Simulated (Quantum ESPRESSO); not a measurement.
**GaN (F-43m): zone-centre phonons**

Aim: the zone-centre modes of GaN (F-43m).

Method: DFT LDA, scalar-relativistic, plane waves, PseudoDojo norm-conserving pseudopotentials, in Quantum ESPRESSO 7.5.

### 1. Starting point

The structure is cubic, space group F-43m (No. 216). The conventional cell has a = 4.507 Å, b = 4.507 Å, c = 4.507 Å, α = 90.00°, β = 90.00°, γ = 90.00°. Nearest to Ga lie 4 N at 1.95 Å. Nearest to N lie 4 Ga at 1.95 Å. Farther neighbours and most contacts between anions are not listed.

Structure file:

```cif
data_structure
_symmetry_space_group_name_H-M 'P 1'
_symmetry_Int_Tables_number 1
_cell_length_a 3.1869
_cell_length_b 3.1869
_cell_length_c 3.1869
_cell_angle_alpha 60.000
_cell_angle_beta 60.000
_cell_angle_gamma 60.000
_cell_volume 22.89
loop_
_atom_site_label
_atom_site_type_symbol
_atom_site_fract_x
_atom_site_fract_y
_atom_site_fract_z
_atom_site_occupancy
Ga1 Ga 0.00000 0.00000 0.00000 1
N2 N 0.75000 0.75000 0.75000 1
```

### 2. A probe with smearing

A cheap run with smearing and empty bands tells whether the crystal has a gap, which decides between fixed occupations and smearing later on.

File probe.in:

```
&control
   calculation = 'scf'
   prefix = 'x'
   outdir = './tmp'
   pseudo_dir = './pseudo'
   tprnfor = .true.
   tstress = .true.
   verbosity = 'high'
/
&system
   ibrav = 2
   celldm(1) = 8.51699795
   nat = 2
   ntyp = 2
   ecutwfc = 92.0
   occupations = 'smearing'
   smearing = 'gaussian'
   degauss = 0.01
/
&electrons
   conv_thr = 1.0d-07
   mixing_beta = 0.7
   electron_maxstep = 100
/
ATOMIC_SPECIES
 Ga     69.7230  Ga.upf
 N      14.0070  N.upf
ATOMIC_POSITIONS crystal
 Ga     0.000000000   0.000000000   0.000000000
 N      0.750000000   0.750000000   0.750000000
K_POINTS automatic
 8 8 8 0 0 0
```

Run with:

```bash
OMP_NUM_THREADS=1 mpirun -n 4 pw.x -nk 4 -in probe.in > probe.out
```

What it wrote:

```text
[banners, grids, parts of the stress and lines that vanish by symmetry left out]
Program PWSCF v.7.5
     bravais-lattice index     =            2
     lattice parameter (alat)  =       8.5170  a.u.
[...]
kinetic-energy cutoff     =      92.0000  Ry
     charge density cutoff     =     368.0000  Ry
     scf convergence threshold =      1.0E-07
[...]
Exchange-correlation= SLA  PW   NOGX NOGC
                           (   1   4   0   0   0   0   0)
[...]
24 Sym. Ops. (no inversion) found
[...]
(     0          1          0      )
                  (     0          0          1      )
[...]
(  0.0000000  1.0000000  0.0000000 )
                  (  0.0000000  0.0000000  1.0000000 )
[...]
(     1          0         -1      )
                  (     0          0         -1      )
[...]
(  0.0000000  1.0000000  0.0000000 )
[...]
(    -1          0          1      )
                  (    -1          0          0      )
[...]
(  0.0000000  0.0000000  1.0000000 )
                  (  0.0000000 -1.0000000  0.0000000 )
[...]
number of k points=    29  Gaussian smearing, width (Ry)=  0.0100
[...]
End of self-consistent calculation
[...]
the Fermi energy is    11.2209 ev
!    total energy              =    -173.54814849 Ry
[...]
convergence has been achieved in   7 iterations
[...]
atom    1 type  1   force =     0.00000000    0.00000000   -0.00000000
     atom    2 type  2   force =     0.00000000    0.00000000    0.00000000
[...]
Total force =     0.000000     Total SCF correction =     0.000000
[...]
total   stress  (Ry/bohr**3)                   (kbar)     P=      -69.49
[...]
XML data file, charge density, pseudopotentials, collected wavefunctions

   JOB DONE.
```

The job ended after 4.3 s (4 MPI ranks of Arm Neoverse V1, shared host).

This step gave:

- volume per atom: 11.44 Å³
- pressure: -6.949 GPa
- gap on the k-mesh: 1.769 eV

A gap of 1.8 eV opens on this mesh, so the crystal is taken as an insulator; the start stands at -6.9 GPa.

### 3. Relaxation

The relaxation runs at a cutoff a fifth above that of the response, since stress converges more slowly with the basis than frequencies do. Forces and stress are brought to rest with tight thresholds.

File relax.in:

```
&control
   calculation = 'vc-relax'
   prefix = 'x'
   outdir = './tmp'
   pseudo_dir = './pseudo'
   tprnfor = .true.
   tstress = .true.
   forc_conv_thr = 2.0d-05
   etot_conv_thr = 1.0d-07
   nstep = 40
/
&system
   ibrav = 2
   celldm(1) = 8.51699795
   nat = 2
   ntyp = 2
   ecutwfc = 110
   occupations = 'fixed'
   nbnd = 11
/
&electrons
   conv_thr = 1.0d-11
   mixing_beta = 0.7
   electron_maxstep = 100
/
&ions
/
&cell
   press_conv_thr = 0.2
/
ATOMIC_SPECIES
 Ga     69.7230  Ga.upf
 N      14.0070  N.upf
ATOMIC_POSITIONS crystal
 Ga     0.000000000   0.000000000   0.000000000
 N      0.750000000   0.750000000   0.750000000
K_POINTS automatic
 10 10 10 0 0 0
```

Run with:

```bash
OMP_NUM_THREADS=1 mpirun -n 4 pw.x -nk 4 -in relax.in > relax.out
```

What it wrote:

```text
[banners, grids, parts of the stress and lines that vanish by symmetry left out]
[banner, memory and clock lines left out]
Program PWSCF v.7.5

[...]
kinetic-energy cutoff     =     110.0000  Ry
     charge density cutoff     =     440.0000  Ry
     scf convergence threshold =      1.0E-11
[...]
energy convergence thresh.=      1.0E-07
     force convergence thresh. =      2.0E-05
     press convergence thresh. =      2.0E-01
     Exchange-correlation= SLA  PW   NOGX NOGC
                           (   1   4   0   0   0   0   0)
[...]
24 Sym. Ops. (no inversion) found
[...]
number of k points=    47
[...]
End of self-consistent calculation
[...]
highest occupied, lowest unoccupied level (ev):    10.2215   11.9913
!    total energy              =    -173.54822490 Ry
[...]
convergence has been achieved in  14 iterations
[...]
atom    1 type  1   force =    -0.00000000   -0.00000000    0.00000000
     atom    2 type  2   force =     0.00000000    0.00000000   -0.00000000
     Total force =     0.000000     Total SCF correction =     0.000000
[...]
total   stress  (Ry/bohr**3)                   (kbar)     P=      -67.92
[...]
number of bfgs steps    =   0
[...]
CELL_PARAMETERS (alat=  8.51699795)
[...]
ATOMIC_POSITIONS (crystal)
Ga               0.0000000000       -0.0000000000       -0.0000000000
N                0.7500000000        0.7500000000        0.7500000000
[...]
New effective cutoffs (rho, wfc):  450.07  112.58
[...]
End of self-consistent calculation
[...]
highest occupied, lowest unoccupied level (ev):    10.7929   12.7936
!    total energy              =    -173.54953547 Ry
[...]
convergence has been achieved in   8 iterations
[...]
atom    1 type  1   force =     0.00000000   -0.00000000   -0.00000000
     atom    2 type  2   force =    -0.00000000   -0.00000000    0.00000000
     Total force =     0.000000     Total SCF correction =     0.000000
[...]
total   stress  (Ry/bohr**3)                   (kbar)     P=       -2.93
[...]
number of bfgs steps    =   1
[...]
CELL_PARAMETERS (alat=  8.51699795)
[...]
ATOMIC_POSITIONS (crystal)
Ga               0.0000000000       -0.0000000000       -0.0000000000
N                0.7500000000        0.7500000000        0.7500000000
[...]
New effective cutoffs (rho, wfc):  450.54  112.70
[...]
End of self-consistent calculation
[...]
highest occupied, lowest unoccupied level (ev):    10.8187   12.8296
!    total energy              =    -173.54953761 Ry
[...]
convergence has been achieved in   8 iterations
[...]
atom    1 type  1   force =    -0.00000000   -0.00000000    0.00000000
     atom    2 type  2   force =    -0.00000000   -0.00000000    0.00000000
     Total force =     0.000000     Total SCF correction =     0.000000
[...]
total   stress  (Ry/bohr**3)                   (kbar)     P=        0.19
[...]
number of bfgs steps    =   2
[...]
small trust_radius: resetting bfgs history
[...]
CELL_PARAMETERS (alat=  8.51699795)
[...]
ATOMIC_POSITIONS (crystal)
Ga               0.0000000000       -0.0000000000       -0.0000000000
N                0.7500000000        0.7500000000        0.7500000000
[...]
New effective cutoffs (rho, wfc):  450.51  112.69
[...]
End of self-consistent calculation
[...]
highest occupied, lowest unoccupied level (ev):    10.8171   12.8274
!    total energy              =    -173.54953762 Ry
[...]
convergence has been achieved in   6 iterations
[...]
atom    1 type  1   force =    -0.00000000    0.00000000    0.00000000
     atom    2 type  2   force =     0.00000000    0.00000000    0.00000000
     Total force =     0.000000     Total SCF correction =     0.000000
[...]
total   stress  (Ry/bohr**3)                   (kbar)     P=       -0.01
[...]
bfgs converged in   4 scf cycles and   3 bfgs steps
[...]
End of BFGS Geometry Optimization
     Final enthalpy           =    -173.5495376207 Ry
     File ./tmp/x.bfgs deleted, as requested
[...]
CELL_PARAMETERS (alat=  8.51699795)
[...]
ATOMIC_POSITIONS (crystal)
Ga               0.0000000000       -0.0000000000       -0.0000000000
N                0.7500000000        0.7500000000        0.7500000000
[...]
Final scf calculation at the relaxed structure.
[...]
kinetic-energy cutoff     =     110.0000  Ry
     charge density cutoff     =     440.0000  Ry
     scf convergence threshold =      1.0E-13
[...]
press convergence thresh. =      2.0E-01
     Exchange-correlation= SLA  PW   NOGX NOGC
                           (   1   4   0   0   0   0   0)
[...]
24 Sym. Ops. (no inversion) found
[...]
number of k points=    47
[...]
End of self-consistent calculation
[...]
highest occupied, lowest unoccupied level (ev):    10.8171   12.8274
!    total energy              =    -173.54952714 Ry
[...]
convergence has been achieved in  16 iterations
[...]
atom    1 type  1   force =     0.00000000    0.00000000    0.00000000
     atom    2 type  2   force =    -0.00000000    0.00000000   -0.00000000
     Total force =     0.000000     Total SCF correction =     0.000000
[...]
total   stress  (Ry/bohr**3)                   (kbar)     P=        0.04
[...]
XML data file, charge density, pseudopotentials, collected wavefunctions
```

Run time: 44 s. Hardware: 4 MPI ranks; 3 min of CPU time.

Step by step:

```
step  energy less that of the first step (eV)  largest force (eV/Å)  pressure (GPa)  volume (Å³)
   1                                   0.0000                0.0000           -6.79        22.89
   2                                  -0.0178                0.0000           -0.29        22.10
   3                                  -0.0179                0.0000            0.02        22.07
   4                                  -0.0179                0.0000            0.00        22.07
   5                                  -0.0177                0.0000            0.00        22.07
```

```
conventional cell, symmetrised  before  after  change
                         a (Å)   4.507  4.453  -1.2 %
                         b (Å)   4.507  4.453  -1.2 %
                         c (Å)   4.507  4.453  -1.2 %
              volume (Å³/atom)   11.44  11.04  -3.6 %
```

Final coordinates:

```
Ga N
1.0
    -2.22641    0.00000    2.22641
     0.00000    2.22641    2.22641
    -2.22641    2.22641    0.00000
Ga N
1 1
Direct
  0.00000 0.00000 0.00000
  0.75000 0.75000 0.75000
```

The last row of the table of steps is pw.x's closing run on a basis chosen anew for the final cell, so its energy can jump.

Numbers from this step:

* volume per atom: 11.04 Å³
* pressure: 0.004 GPa
* gap on the k-mesh: 2.010 eV

The volume changes by -3.6 % from the cell with which this run began.

### 4. Ground state

The response is built on this ground state, so it is converged far tighter than an energy would need. With a gap, occupations are fixed, which also allows the response to an electric field.

File scf.in:

```
&control
   calculation = 'scf'
   prefix = 'x'
   outdir = './tmp'
   pseudo_dir = './pseudo'
   tprnfor = .true.
   tstress = .true.
/
&system
   ibrav = 2
   celldm(1) = 8.41462023
   nat = 2
   ntyp = 2
   ecutwfc = 92.0
   occupations = 'fixed'
   nbnd = 11
/
&electrons
   conv_thr = 1.0d-12
   mixing_beta = 0.7
   electron_maxstep = 100
/
ATOMIC_SPECIES
 Ga     69.7230  Ga.upf
 N      14.0070  N.upf
ATOMIC_POSITIONS crystal
 Ga     0.000000000   0.000000000   0.000000000
 N      0.750000000   0.750000000   0.750000000
K_POINTS automatic
 12 12 12 0 0 0
```

Run with:

```bash
OMP_NUM_THREADS=1 mpirun -n 4 pw.x -nk 4 -in scf.in > scf.out
```

What it wrote:

```text
[banners, grids, parts of the stress and lines that vanish by symmetry left out]
[banner, memory and clock lines left out]
Program PWSCF v.7.5

[...]
kinetic-energy cutoff     =      92.0000  Ry
     charge density cutoff     =     368.0000  Ry
     scf convergence threshold =      1.0E-12
[...]
Exchange-correlation= SLA  PW   NOGX NOGC
                           (   1   4   0   0   0   0   0)
[...]
24 Sym. Ops. (no inversion) found
[...]
number of k points=    72
[...]
End of self-consistent calculation
[...]
highest occupied, lowest unoccupied level (ev):    10.8171   12.8274
!    total energy              =    -173.54948303 Ry
[...]
convergence has been achieved in  19 iterations
[...]
atom    1 type  1   force =     0.00000000    0.00000000   -0.00000000
     atom    2 type  2   force =    -0.00000000   -0.00000000    0.00000000
     Total force =     0.000000     Total SCF correction =     0.000000
[...]
total   stress  (Ry/bohr**3)                   (kbar)     P=        0.31
[...]
XML data file, charge density, pseudopotentials, collected wavefunctions
```

The job ended after 15 s (4 MPI ranks).

This step gave:

```yaml
pressure: 0.031 GPa
```

The cell stands at 0.031 GPa, close enough for phonons.

(Continued in part 2 of 2.)

[Host names and launcher messages were left out of these logs when they were recorded.]

[Logs are printed without paths, hosts, clocks, repeated set-up lines and the standing remarks that a program may print on its own settings, such as how far it seeks lower states.]

[Hosts, paths, dates, database ids (printed as entryN), source tags and the programs' standing remarks are cut or masked in the printed files.]
